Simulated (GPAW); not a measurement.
An input for GPAW 26.7.0 (In2O3 (R-3c)):

```python
import json
import numpy as np
from gpaw.mpi import world
from gpaw.response.g0w0 import G0W0

gw = G0W0('full.gpw',
    filename='gw',
    kpts=[0, 2],
    bands=(42, 46),
    ecut=39,
    nbands=69,
    integrate_gamma='WS',
    ppa=True,
    xc='rALDA',
    fxc_mode='GWG')
gw.calculate()
res = {mode: {k: v for k, v in r.items() if k != 'sigma_eskwn'}
       for mode, r in gw.all_results.items()}

if world.rank == 0:
    with open('result.json', 'w') as f:
        json.dump(res, f, default=lambda x: x.tolist())
```

```sh
mpirun -n 4 gpaw python run.py
```

The stored states that it reads are on a 4×4×4 mesh. Symmetry: R-3c, No. 167, trigonal system. Conventional cell: a = 5.487 Å, b = 5.487 Å, c = 14.510 Å, α = 90.00°, β = 90.00°, γ = 120.00°. In has 6 O at 2.12 to 2.26 Å nearest. Nearest to O lie 4 In at 2.12 to 2.26 Å. Farther neighbours and most contacts between anions are not listed.

**Question.** Estimate wall time and host memory on 4 MPI ranks of Arm Neoverse V1, shared host.

It took 5.5 min; on shared hardware allow 2.8 min to 11 min. Peak host memory was 5.2 GiB.

The screening grows as filled bands × empty bands × pairs of k points, times the square of the screening basis for the matrix.

[Paths, hosts, dates, memory and timing lines, banners, echoed tables and standing remarks are left out of the program output.]

[Logs are printed without paths, hosts, clocks, repeated set-up lines and the standing remarks that a program may print on its own settings, such as how far it seeks lower states.]

[Runs of the session that timed out or met a known fault of the program may be left out.]

[Hosts, paths, dates, database ids (printed as entryN), source tags and the programs' standing remarks are cut or masked in the printed files.]
